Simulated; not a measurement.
# Charge state +1 of Mn_B in BP (F-43m)

One charge state (+1) of a substitutional impurity in BP (F-43m), run in a cell of 54 host atoms with 1 B taken out and 1 Mn put in.

Main program and level: unnamed code; plane-wave PAW DFT, r2SCAN; relaxation and single points of a defect supercell at fixed charge in a uniform background.

**1. The starting structure**

The cell holds 54 atoms: 26 B, 27 P and 1 Mn. Its edges and angles: a = 9.623 Å, b = 9.623 Å, c = 9.623 Å, α = 60.0°, β = 60.0°, γ = 60.0°. It derives from BP (space group F-43m). Nearest the centre at fractional (0.667, 0.333, 0.667): Mn47 at 0.00 Å, P22 at 1.96 Å, P40 at 1.96 Å, P24 at 1.96 Å, P28 at 1.96 Å, B41 at 3.21 Å, B35 at 3.21 Å, B29 at 3.21 Å. The cell carries charge +1.

The host's dielectric constants go in as inputs: 9.31 for the electrons alone, 9.42 with the ions, computed on the host (DFPT, PBEsol, on the r2SCAN cell), and a cell off the functional's own equilibrium shifts the ionic part.

The cell's shortest repeat is 9.6 Å.

The total moment is held at 1 μB.

**2. Relaxing the atoms, r2SCAN**

Random displacements of about 0.05 Å break the site symmetry at the start, so that the relaxation can reach a distorted minimum if there is one. Forces are taken on a 2×2×2 shifted mesh. The cell holds 1 electron fewer than the neutral one, with a uniform background that keeps it neutral on the whole. The electron count is odd, so at least one spin is unpaired; this run locks the moment at 1 μB.

The input, qp1_M1.relax/input.yaml:

```yaml
crystal:
  lattice:
    - [0.0, 6.80455623, 6.80455623]
    - [6.80455623, 0.0, 6.80455623]
    - [6.80455623, 6.80455623, 0.0]
  atoms:
    - { symbol: B, position: [0.0, 0.0, 0.0] }
    - { symbol: P, position: [0.25, 0.25, 0.25] }
    - { symbol: B, position: [0.0, 0.0, 0.33333333] }
    - { symbol: P, position: [0.25, 0.25, 0.58333333] }
    - { symbol: B, position: [0.0, 0.0, 0.66666667] }
    - { symbol: P, position: [0.25, 0.25, 0.91666667] }
    - { symbol: B, position: [0.0, 0.33333333, 0.0] }
    - { symbol: P, position: [0.25, 0.58333333, 0.25] }
    - { symbol: B, position: [0.0, 0.33333333, 0.33333333] }
    - { symbol: P, position: [0.25, 0.58333333, 0.58333333] }
    - { symbol: B, position: [0.0, 0.33333333, 0.66666667] }
    - { symbol: P, position: [0.25, 0.58333333, 0.91666667] }
    - { symbol: B, position: [0.0, 0.66666667, 0.0] }
    - { symbol: P, position: [0.25, 0.91666667, 0.25] }
    - { symbol: B, position: [0.0, 0.66666667, 0.33333333] }
    - { symbol: P, position: [0.25, 0.91666667, 0.58333333] }
    - { symbol: B, position: [0.0, 0.66666667, 0.66666667] }
    - { symbol: P, position: [0.25, 0.91666667, 0.91666667] }
    - { symbol: B, position: [0.33333333, 0.0, 0.0] }
    - { symbol: P, position: [0.58333333, 0.25, 0.25] }
    - { symbol: B, position: [0.33333333, 0.0, 0.33333333] }
    - { symbol: P, position: [0.58333333, 0.25, 0.58333333] }
    - { symbol: B, position: [0.33333333, 0.0, 0.66666667] }
    - { symbol: P, position: [0.58333333, 0.25, 0.91666667] }
    - { symbol: B, position: [0.33333333, 0.33333333, 0.0] }
    - { symbol: P, position: [0.58333333, 0.58333333, 0.25] }
    - { symbol: B, position: [0.33333333, 0.33333333, 0.33333333] }
    - { symbol: P, position: [0.58333333, 0.58333333, 0.58333333] }
    - { symbol: B, position: [0.33333333, 0.33333333, 0.66666667] }
    - { symbol: P, position: [0.58333333, 0.58333333, 0.91666667] }
    - { symbol: B, position: [0.33333333, 0.66666667, 0.0] }
    - { symbol: P, position: [0.58333333, 0.91666667, 0.25] }
    - { symbol: B, position: [0.33333333, 0.66666667, 0.33333333] }
    - { symbol: P, position: [0.58333333, 0.91666667, 0.58333333] }
    - { symbol: B, position: [0.33333333, 0.66666667, 0.66666667] }
    - { symbol: P, position: [0.58333333, 0.91666667, 0.91666667] }
    - { symbol: B, position: [0.66666667, 0.0, 0.0] }
    - { symbol: P, position: [0.91666667, 0.25, 0.25] }
    - { symbol: B, position: [0.66666667, 0.0, 0.33333333] }
    - { symbol: P, position: [0.91666667, 0.25, 0.58333333] }
    - { symbol: B, position: [0.66666667, 0.0, 0.66666667] }
    - { symbol: P, position: [0.91666667, 0.25, 0.91666667] }
    - { symbol: B, position: [0.66666667, 0.33333333, 0.0] }
    - { symbol: P, position: [0.91666667, 0.58333333, 0.25] }
    - { symbol: B, position: [0.66666667, 0.33333333, 0.33333333] }
    - { symbol: P, position: [0.91666667, 0.58333333, 0.58333333] }
    - { symbol: Mn, position: [0.66666667, 0.33333333, 0.66666667], spin: 1.0 }
    - { symbol: P, position: [0.91666667, 0.58333333, 0.91666667] }
    - { symbol: B, position: [0.66666667, 0.66666667, 0.0] }
    - { symbol: P, position: [0.91666667, 0.91666667, 0.25] }
    - { symbol: B, position: [0.66666667, 0.66666667, 0.33333333] }
    - { symbol: P, position: [0.91666667, 0.91666667, 0.58333333] }
    - { symbol: B, position: [0.66666667, 0.66666667, 0.66666667] }
    - { symbol: P, position: [0.91666667, 0.91666667, 0.91666667] }
  host:
    repeats: [3, 3, 3]
    atoms:
      - { symbol: B, position: [0.0, 0.0, 0.0] }
      - { symbol: P, position: [0.75, 0.75, 0.75] }
total_charge: 1
basis:
  ecutwfc: 500
  xc_grid: 2
hamiltonian:
  xc: r2scan
  pseudopotentials: { kind: paw, paw: { folder: soft_1 } }
kpoints:
  mp_grid: { grid: [2, 2, 2], shift: [0.5, 0.5, 0.5] }
magnetization:
  spin_polarized: true
  initial_magnetization: 1
  spin_locking: { lock_magnetization: hard }
scf:
  occupations: { method: fixed }
  max_iter: 80
output:
  forces: true
  charged_corrections:
    epsilon: 9.31
    static_epsilon: 9.42
    defect_position: [0.666667, 0.333333, 0.666667]
relax:
  f_tol: 0.02
  max_steps: 80
  random_displacement: { amplitude: 0.05, seed: 1784 }
checkpoint:
  write: "../qp1_M1.relax.run"
  compress: false
  write_wavefunctions: true
  write_every: 100000
```

Run with:

```console
> dft run input.yaml --threads 4 --pin off --max-ram 7536MiB --backend cpu --events-out ev --progress --plain --runs-dir out
```

Numbers of over 12 decimals in the logs are rounded to 6 here.

Output:

```text
[... repeated set-up lines and file paths are left out, and long positions are rounded to six places ...]
Warning: This run holds its total moment fixed (magnetization.spin_locking.lock_magnetization: hard) and mixes its density by anderson or broyden (scf.mixing.algorithm, typed or taken by auto). [...]
Engine: dft, aarch64-unknown-linux-gnu
Pseudopotentials: kind: paw
Pseudopotential: B, paw, valence charge 3, recommended cutoff 500 eV (meta_gga), soft_1/B.paw
Pseudopotential: P, paw, valence charge 5, recommended cutoff 500 eV (meta_gga), soft_1/P.paw
Pseudopotential: Mn, paw, valence charge 15, recommended cutoff 500 eV (meta_gga), soft_1/Mn.paw
Functional definition: r2SCAN
  parameter k0 = 0.174
  parameter k1 = 0.065
  parameter a1 = 4.9479
  exchange = r2scan_x(k0 = k0, k1 = k1, a1 = a1)
  correlation = r2scan_c
Crystal: 54 atoms, lattice volume = 630.129 Å³
Basis set: ecut = 500 eV, 16049 PW (Γ), exchange–correlation on 144×144×144 points (8 copies of the dense FFT grid, shifted against one another)
Bands: 168, of which v1, the nominal top of the filled ones, is band 114 counted from 1 (113 counted from 0)
Symmetry: 1 space group operations
k-points: 4 of 8 (time reversal used)
Non-local potential: B, projectors of the file, l = 0: 2, l = 1: 2, l = 2: 1
Non-local potential: P, projectors of the file, l = 0: 2, l = 1: 2, l = 2: 1
Non-local potential: Mn, projectors of the file, l = 0: 3, l = 1: 2, l = 2: 3, l = 3: 1
PAW form: soft (Blöchl's): semilocal exchange-correlation on the pseudo side does not see the compensation charge
PAW frozen core: B, regenerated for the run's functional (the file was generated under x = pbe(κ = 0.804, μ = 0.219515), c = pbe(β = 0.066725))
PAW frozen core: P, regenerated for the run's functional (the file was generated under x = pbe(κ = 0.804, μ = 0.219515), c = pbe(β = 0.066725))
PAW frozen core: Mn, regenerated for the run's functional (the file was generated under x = pbe(κ = 0.804, μ = 0.219515), c = pbe(β = 0.066725))
PAW one-centre angular grid: B, 302 points (default); XC on 223 of its mesh's 2233 points in the sphere
PAW one-centre angular grid: P, 302 points (default); XC on 160 Gauss nodes
PAW one-centre angular grid: Mn, 590 points (default); XC on 160 Gauss nodes
Initial density: superposition of atomic densities (chi_scale 0.1, normalization cell, long waves kept (reshape's long-wave potential 0.16 eV rms))
Starting moments: Σ|m| = 1 μB on 1 of 54 sites
Initial wavefunctions: pseudopotential atomic-orbital guess
Functional: x = r2scan, c = r2scan; τ floored in thin density (d = 2e-4 eV/Å³)
SCF iter   1: F=—  HF=-28528.431903 eV  |F-HF|=—  |Δ(HF+E_count)|=         —  Δρ=8.70e-2 (↑6.84e-2 ↓8.70e-2)  dr2=2.35e2  dr2_τ=1.70e0  dr2_m=7.11e-1  M=1.000 μB ∫|m|=1.005 μB  β_m=1.20  ethr=3.10e-3  ⟨swp⟩=5.0  Hψ=4958  notcnv=0  defer=400
preconditioner: auto → Resta (q_TF=auto, 2.301 Å⁻¹)  ε∞=4.6  [insulator: Δε(μ)=0.059 eV  Ē_g=11.559 eV  n_scr=136 (ndim 8)  ℏωp=21.9 eV  f_vac=0.000  ε∞_Penn≈4.6]
spin=Collinear: Resta preconditioning applied to the charge; magnetization (m = ρ↑ − ρ↓) channel mixes plain (no charge-response kernel on spin).
SCF iter   2: F=—  HF=-28513.505094 eV  |F-HF|=—  |Δ(HF+E_count)|=    1.49e1  Δρ=6.96e-2 (↑6.11e-2 ↓6.96e-2)  dr2=1.12e2  dr2_τ=8.86e-1  dr2_m=1.85e-1  M=1.000 μB ∫|m|=1.099 μB  β_m=1.20  ethr=3.10e-3  ⟨swp⟩=5.8  Hψ=2807  notcnv=0  defer=414  κ⁻¹=1.0e0(r=1)
SCF iter   3: F=—  HF=-28503.833120 eV  |F-HF|=—  |Δ(HF+E_count)|=    9.67e0  Δρ=2.58e-2 (↑2.58e-2 ↓2.53e-2)  dr2=1.89e1  dr2_τ=4.14e-2  dr2_m=2.08e-2  M=1.000 μB ∫|m|=1.113 μB  β_m=1.20  ethr=3.10e-3  ⟨swp⟩=3.6  Hψ=2397  notcnv=0  defer=415  κ⁻¹=7.2e-3(r=2)
SCF iter   4: F=—  HF=-28501.287810 eV  |F-HF|=—  |Δ(HF+E_count)|=    2.55e0  Δρ=1.07e-2 (↑1.07e-2 ↓1.07e-2)  dr2=2.57e0  dr2_τ=2.05e-2  dr2_m=1.20e-2  M=1.000 μB ∫|m|=1.403 μB  β_m=1.20  ethr=3.10e-3  ⟨swp⟩=3.4  Hψ=2233  notcnv=0  defer=408  κ⁻¹=2.2e-3(r=3)
SCF iter   5: F=—  HF=-28501.280577 eV  |F-HF|=—  |Δ(HF+E_count)|=   7.23e-3  Δρ=4.66e-3 (↑4.66e-3 ↓4.32e-3)  dr2=5.53e-1  dr2_τ=1.68e-3  dr2_m=6.23e-3  M=1.000 μB ∫|m|=1.281 μB  β_m=1.20  ethr=1.13e-3  ⟨swp⟩=3.0  Hψ=2228  notcnv=0  defer=416  κ⁻¹=2.2e-4(r=4)
SCF iter   6: F=—  HF=-28501.293192 eV  |F-HF|=—  |Δ(HF+E_count)|=   1.26e-2  Δρ=3.79e-3 (↑1.51e-3 ↓3.79e-3)  dr2=1.82e-1  dr2_τ=5.47e-4  dr2_m=1.42e-2  M=1.000 μB ∫|m|=1.210 μB  β_m=1.20  ethr=2.44e-4  ⟨swp⟩=2.9  Hψ=1883  notcnv=0  defer=420  κ⁻¹=8.2e-5(r=5)
SCF iter   7: F=—  HF=-28501.301954 eV  |F-HF|=—  |Δ(HF+E_count)|=   8.76e-3  Δρ=8.57e-4 (↑8.57e-4 ↓8.01e-4)  dr2=1.26e-2  dr2_τ=2.03e-4  dr2_m=1.84e-4  M=1.000 μB ∫|m|=1.238 μB  β_m=1.20  ethr=8.01e-5  ⟨swp⟩=3.0  Hψ=1453  notcnv=0  defer=420  κ⁻¹=2.7e-5(r=6)
SCF iter   8: F=—  HF=-28501.305739 eV  |F-HF|=—  |Δ(HF+E_count)|=   3.79e-3  Δρ=5.53e-4 (↑5.00e-4 ↓5.53e-4)  dr2=4.14e-3  dr2_τ=1.03e-4  dr2_m=4.20e-5  M=1.000 μB ∫|m|=1.268 μB  β_m=1.20  ethr=5.57e-6  ⟨swp⟩=3.0  Hψ=1893  notcnv=0  defer=420  κ⁻¹=1.6e-6(r=7)
SCF iter   9: F=—  HF=-28501.307131 eV  |F-HF|=—  |Δ(HF+E_count)|=   1.39e-3  Δρ=3.24e-4 (↑2.44e-4 ↓3.24e-4)  dr2=1.62e-3  dr2_τ=1.62e-5  dr2_m=3.60e-5  M=1.000 μB ∫|m|=1.280 μB  β_m=1.20  ethr=1.82e-6  ⟨swp⟩=2.5  Hψ=2300  notcnv=0  defer=420  κ⁻¹=4.2e-7(r=8)
SCF iter  10: F=—  HF=-28501.307589 eV  |F-HF|=—  |Δ(HF+E_count)|=   4.59e-4  Δρ=1.18e-4 (↑9.29e-5 ↓1.18e-4)  dr2=1.62e-4  dr2_τ=2.14e-6  dr2_m=1.17e-5  M=1.000 μB ∫|m|=1.273 μB  β_m=1.20  ethr=7.13e-7  ⟨swp⟩=2.0  Hψ=1872  notcnv=0  defer=420  κ⁻¹=5.4e-7(r=8)
SCF iter  11: F=—  HF=-28501.307657 eV  |F-HF|=—  |Δ(HF+E_count)|=   6.72e-5  Δρ=1.11e-4 (↑9.28e-5 ↓1.11e-4)  dr2=2.13e-4  dr2_τ=7.75e-7  dr2_m=1.25e-6  M=1.000 μB ∫|m|=1.272 μB  β_m=1.20  ethr=7.15e-8  ⟨swp⟩=2.9  Hψ=1878  notcnv=0  defer=420  κ⁻¹=2.2e-6(r=8)
SCF iter  12: F=—  HF=-28501.307679 eV  |F-HF|=—  |Δ(HF+E_count)|=   2.26e-5  Δρ=4.80e-5 (↑3.84e-5 ↓4.80e-5)  dr2=1.94e-5  dr2_τ=1.60e-7  dr2_m=2.78e-7  M=1.000 μB ∫|m|=1.275 μB  β_m=1.20  ethr=7.15e-8  ⟨swp⟩=2.1  Hψ=1843  notcnv=0  defer=420  κ⁻¹=3.7e-6(r=8)
SCF iter  13: F=—  HF=-28501.307708 eV  |F-HF|=—  |Δ(HF+E_count)|=   2.85e-5  Δρ=2.38e-5 (↑1.42e-5 ↓2.38e-5)  dr2=4.87e-6  dr2_τ=2.87e-8  dr2_m=3.03e-7  M=1.000 μB ∫|m|=1.276 μB  β_m=1.20  ethr=4.41e-9  ⟨swp⟩=5.0  Hψ=3773  notcnv=0  κ⁻¹=3.7e-6(r=8)
SCF iter  14: F=—  HF=-28501.307717 eV  |F-HF|=—  |Δ(HF+E_count)|=   9.09e-6  Δρ=2.01e-5 (↑8.06e-6 ↓2.01e-5)  dr2=3.60e-6  dr2_τ=1.59e-8  dr2_m=3.49e-7  M=1.000 μB ∫|m|=1.276 μB  β_m=1.20  ethr=2.14e-9  ⟨swp⟩=4.2  Hψ=3258  notcnv=0  κ⁻¹=8.7e-7(r=8)
[...]
SCF iter   6: F=—  HF=-28504.388116 eV  |F-HF|=—  |Δ(HF+E_count)|=   2.69e-6  Δρ=1.51e-5 (↑1.12e-5 ↓1.51e-5)  dr2=1.80e-6  dr2_τ=1.19e-8  dr2_m=5.05e-8  M=1.000 μB ∫|m|=1.705 μB  β_m=1.20  ethr=2.27e-9  ⟨swp⟩=2.9  Hψ=1867  notcnv=0  defer=420  κ⁻¹=1.4e-3(r=5)
SCF iter   7: F=—  HF=-28504.388118 eV  |F-HF|=—  |Δ(HF+E_count)|=   1.84e-6  Δρ=9.98e-6 (↑6.55e-6 ↓9.98e-6)  dr2=6.42e-7  dr2_τ=3.57e-9  dr2_m=2.08e-8  M=1.000 μB ∫|m|=1.705 μB  β_m=1.20  ethr=7.94e-10  ⟨swp⟩=3.0  Hψ=1867  notcnv=0  defer=420  κ⁻¹=9.7e-5(r=6)
SCF iter   8: F=—  HF=-28504.388119 eV  |F-HF|=—  |Δ(HF+E_count)|=   9.76e-7  Δρ=8.01e-6 (↑4.72e-6 ↓8.01e-6)  dr2=3.66e-7  dr2_τ=2.35e-9  dr2_m=1.85e-8  M=1.000 μB ∫|m|=1.705 μB  β_m=1.20  ethr=2.83e-10  ⟨swp⟩=3.0  Hψ=1878  notcnv=0  defer=420  κ⁻¹=3.4e-5(r=7)
SCF iter   9: F=—  HF=-28504.388120 eV  |F-HF|=—  |Δ(HF+E_count)|=   8.10e-7  Δρ=5.98e-6 (↑3.50e-6 ↓5.98e-6)  dr2=2.21e-7  dr2_τ=1.39e-9  dr2_m=1.04e-8  M=1.000 μB ∫|m|=1.705 μB  β_m=1.20  ethr=1.61e-10  ⟨swp⟩=3.0  Hψ=1930  notcnv=0  defer=420  κ⁻¹=1.0e-5(r=8)
SCF iter  10: F=—  HF=-28504.388120 eV  |F-HF|=—  |Δ(HF+E_count)|=   4.29e-7  Δρ=3.48e-6 (↑2.76e-6 ↓3.48e-6)  dr2=1.03e-7  dr2_τ=6.95e-10  dr2_m=1.25e-9  M=1.000 μB ∫|m|=1.705 μB  β_m=1.20  ethr=9.72e-11  ⟨swp⟩=3.9  Hψ=2761  notcnv=0  defer=420  κ⁻¹=4.2e-5(r=8)
SCF iter  11: F=-28504.388120 eV  HF=-28504.388120 eV  |F-HF|=1.56e-8  |Δ(HF+E_count)|=   1.59e-7  Δρ=1.00e-6 (↑1.00e-6 ↓9.06e-7)  dr2=1.03e-8  dr2_τ=1.71e-10  dr2_m=1.40e-9  M=1.000 μB ∫|m|=1.705 μB  ethr=4.41e-11  ⟨swp⟩=6.0  Hψ=4316  notcnv=0
SCF 5 converged in 11 iterations: F = -28504.388120 eV  dr2 = 1.03e-8
relax step   5: F+E_penalty+E_count = -28504.38812026 eV  Δ(F+E_penalty+E_count) = -3.130e-4 eV  max|allowed force component| = 7.166e-3 eV/Å  Δτ_max = 0.0044 Å  (11 SCF iters, accepted)
NSCF: frozen V_eff on 4 k-points
the band table was solved once a step of the walk had ended and its energy, with any forces and stress, was formed, with the checks that follow a solve (8263 applications of the Hamiltonian). They found nothing against the state; [...]
iter 1 solved again at ethr=4.55e-12 eV; its pass at ethr=3.10e-3 eV (dr2=1.03e-8 eV) is discarded
SCF iter   1: F=—  HF=-28504.388120 eV  |F-HF|=—  |Δ(HF+E_count)|=         —  Δρ=1.00e-6 (↑1.00e-6 ↓9.06e-7)  dr2=1.03e-8  dr2_τ=1.71e-10  dr2_m=1.40e-9  M=1.000 μB ∫|m|=1.705 μB  β_m=1.20  ethr=4.55e-12  ⟨swp⟩=1.0  Hψ=3760  notcnv=0
SCF iter   2: F=-28504.388120 eV  HF=-28504.388120 eV  |F-HF|=8.46e-9  |Δ(HF+E_count)|=   1.05e-8  Δρ=8.06e-7 (↑6.14e-7 ↓8.06e-7)  dr2=6.22e-9  dr2_τ=7.00e-11  dr2_m=3.92e-10  M=1.000 μB ∫|m|=1.705 μB  ethr=4.53e-12  ⟨swp⟩=3.9  Hψ=3193  notcnv=0
SCF 6 converged in 2 iterations: F = -28504.388120 eV  dr2 = 6.22e-9
NSCF: frozen V_eff on 4 k-points
the band table was solved once a step of the walk had ended and its energy, with any forces and stress, was formed, with the checks that follow a solve (5006 applications of the Hamiltonian). They found nothing against the state; [...]
SCF converged after 2 iterations
Stability not checked: this state was not tested for a lower state beside it, because the mixer in use, unlike msr1, does not test its closes by its own steps (another_mixer; see scf.mixing.algorithm and scf.lower_state_search)
Magnetization: 1.0000 μB (114.0000 up, 113.0000 down)
Absolute magnetization: 1.7067 μB (∫|ρ↑−ρ↓|, with the PAW one-centre terms)
Spin contamination: 0.0768 ħ² per cell (⟨S²⟩ above its minimum at these occupations)
Per-site moments (μB) at R_I (Å): [(-0.000127129, 0.808072), (-0.00442562, 0.803550), (-0.000101443, 0.808136), [... 51 left out ...]
Free energy (F): -28504.388120 eV
Harris-Foulkes:  -28504.388120 eV  (|F-HF|=8.46e-9)
Internal energy: -28504.388120 eV  (E = F + TS)
E sigma→0 (E₀):  -28504.388120 eV
Fermi energy:    9.441681 (↑ 8.990267, ↓ 9.441681) eV
--- Per-component energies (eV) ---
  E_band       = 211.038353
  E_kinetic    = 3527.889030
  E_local      = -5043.281361  (includes V_loc(G=0)·N_el)
  E_nonlocal   = 1504.868146
  E_hartree    = 1885.767177
  E_xc         = -2807.141025
  E_vxc        = -3047.442585  (∫ρ·V_xc dr)
  E_paw        = -18692.859293  (= ΣΔE_a)
  E_vpaw       = -644.869186  (= ΣTr[D̂ρ^β])
  E_aug_tail   = 0.000085  (compensation charges beyond the density's cutoff)
  E_vtau       = 142.340897  (kinetic-family band-sum trace: ∫τ·v_τ [+ j·A + Jᵃ·Aᵃ] dr)
  E_ewald      = -8876.415599
  E_core_change = -3.215281  (= ΣΔE_core)
  E_smearing   = -0.000000  (= −TS)
  E_closure    = 0.000000  (closes the sum)
  E_deformation_potential = 16.566252  (in the stress; not in F)
  Σ components = -28504.388120   (vs F -28504.388120, Δ=0.00e0)
--- Forces (eV/Å), atoms counted from 1 ---
  atom   1  B      0.00228304     0.00247455    -0.00013148
  atom   2  P     -0.00091598    -0.00289180     0.00051033
  [... 19 atoms left out ...]
  atom  22  P     -0.00206040    -0.00214693    -0.00328262
  [... 1 atom left out ...]
  atom  24  P      0.00197122     0.00100125     0.00255318
  atom  25  B      0.00213908    -0.00055467     0.00048526
  [... 2 atoms left out ...]
  atom  28  P      0.00318314    -0.00046656     0.00174132
  atom  29  B      0.00395421     0.00228428     0.00217241
  [... 5 atoms left out ...]
  atom  35  B      0.00051721    -0.00108052     0.00119725
  [... 4 atoms left out ...]
  atom  40  P      0.00108922     0.00499738     0.00092541
  atom  41  B      0.00002369     0.00576158     0.00173525
  [... 3 atoms left out ...]
  atom  45  B     -0.00025210     0.00087656     0.00335728
  [... 1 atom left out ...]
  atom  47  Mn    -0.00462278    -0.00719418    -0.00389770
  [... 7 atoms left out ...]
  max |Σ_I F_I| component: 4.66e-3 eV/Å
--- Charged-cell corrections in eV (Makov–Payne, q = +1.000 e, ε = 9.420) ---
  F (periodic)     = -28504.388120  (uncorrected; the corrections below are reported, never added to it)
  E_corr1          = +0.257494  (monopole, q²α_M/2εL)
  F Makov-Payne    = -28504.130626  (F + E_corr1; no measured alignment; for a localised charge, not one spread in a band: unchecked)
  no potential alignment in this run, which stands beside a crystal: run the host's input off dft write-host-input, and read the two finished runs by dft place-levels (neither reads a slab, a wire or a sheet, whose cell leaves a vacuum)
--- Band table (eV; the first three rows and the last of 8) ---
  k-point 0 ↑: bands = ["-73.1681", "-41.4021", "-40.4119", "-40.3958", [... 160 left out ...] "15.4177", "15.8609", "15.8984", "16.0215"]
  k-point 1 ↑: bands = ["-73.1681", "-41.4021", "-40.4119", "-40.3958", [... 160 left out ...] "15.7652", "15.7925", "15.9183", "15.9249"]
  [... further k-points left out ...]
--- Relaxed structure (5 steps of the walk, 5 accepted, 0 SCFs on fresh bases) ---
  F+E_penalty+E_count = -28504.38812026 eV   max|allowed force component| = 7.166e-3 eV/Å
  atoms:
    - { symbol: B, position: [-0.000426, 0.000475, 0.000850] }
    - { symbol: P, position: [0.249825, 0.250087, 0.251066] }
    [... 19 atoms left out ...]
    - { symbol: P, position: [0.574573, 0.242204, 0.576867] }
    [... 1 atom left out ...]
    - { symbol: P, position: [0.575804, 0.243403, 0.938656] }
    - { symbol: B, position: [0.329047, 0.334265, 0.003096] }
    [... 2 atoms left out ...]
    - { symbol: P, position: [0.576435, 0.604746, 0.576887] }
    - { symbol: B, position: [0.328259, 0.334318, 0.668887] }
    [... 5 atoms left out ...]
    - { symbol: B, position: [0.329143, 0.667824, 0.669016] }
    [... 4 atoms left out ...]
    - { symbol: P, position: [0.937178, 0.244043, 0.576854] }
    - { symbol: B, position: [0.666691, -0.004100, 0.668877] }
    [... 3 atoms left out ...]
    - { symbol: B, position: [0.667814, 0.335426, 0.330110] }
    [... 1 atom left out ...]
    - { symbol: Mn, position: [0.665260, 0.332814, 0.666647] }
    [... 7 atoms left out ...]
```

Wall time 9.3 min (4 threads of Arm Neoverse V1, shared host); peak memory 3.7 GiB; 36 min of CPU time.

Step by step:

| step | energy less that of the first step (eV) | largest force component (eV/Å) |
| --- | --- | --- |
| 1 | 0.0000 | 4.4989 |
| 2 | -2.6773 | 0.9654 |
| 3 | -3.0762 | 0.1292 |
| 4 | -3.0801 | 0.0316 |
| 5 | -3.0804 | 0.0072 |

The atoms that moved most (Å, from the sites as typed, ahead of the random displacement, the mean shift of all atoms taken out):

| atom | dx | dy | dz | length |
| --- | --- | --- | --- | --- |
| P22 | -0.105 | -0.105 | -0.112 | 0.186 |
| P24 | 0.097 | 0.097 | -0.095 | 0.166 |
| P40 | -0.093 | 0.094 | 0.100 | 0.165 |
| P28 | 0.094 | -0.093 | 0.100 | 0.165 |
| B29 | 0.014 | -0.021 | -0.027 | 0.037 |
| B41 | -0.021 | 0.013 | -0.027 | 0.037 |
| B43 | 0.017 | 0.017 | 0.024 | 0.033 |
| B9 | -0.018 | -0.010 | 0.026 | 0.033 |

The largest force component ends at 0.0072 eV/Å, within the tolerance of 0.02 eV/Å. The energy fell by 3.08 eV, counted from the randomly displaced start.

Neighbours of Mn47 at the end:

| atom | distance (Å) |
| --- | --- |
| P22 | 2.130 |
| P40 | 2.137 |
| P28 | 2.137 |
| P24 | 2.137 |
| B45 | 3.214 |
| B41 | 3.225 |
| B29 | 3.225 |
| B5 | 3.229 |
| B35 | 3.229 |
| B37 | 3.236 |
| B25 | 3.237 |
| B9 | 3.239 |
| B51 | 3.239 |
| B43 | 3.248 |
| B11 | 3.254 |
| B53 | 3.254 |

(Continued in part 2 of 2.)

[Logs are printed without paths, hosts, clocks, repeated set-up lines and the standing remarks that a program may print on its own settings, such as how far it seeks lower states.]

[Hosts, paths, dates, database ids (printed as entryN), source tags and the programs' standing remarks are cut or masked in the printed files.]

[A defect's name tells the site on which it was built; relaxed atoms can leave that site.]

[For some hosts the program warned that the k-mesh of the response run may be too coarse for force constants and the static dielectric constant; such warnings are not shown here.]
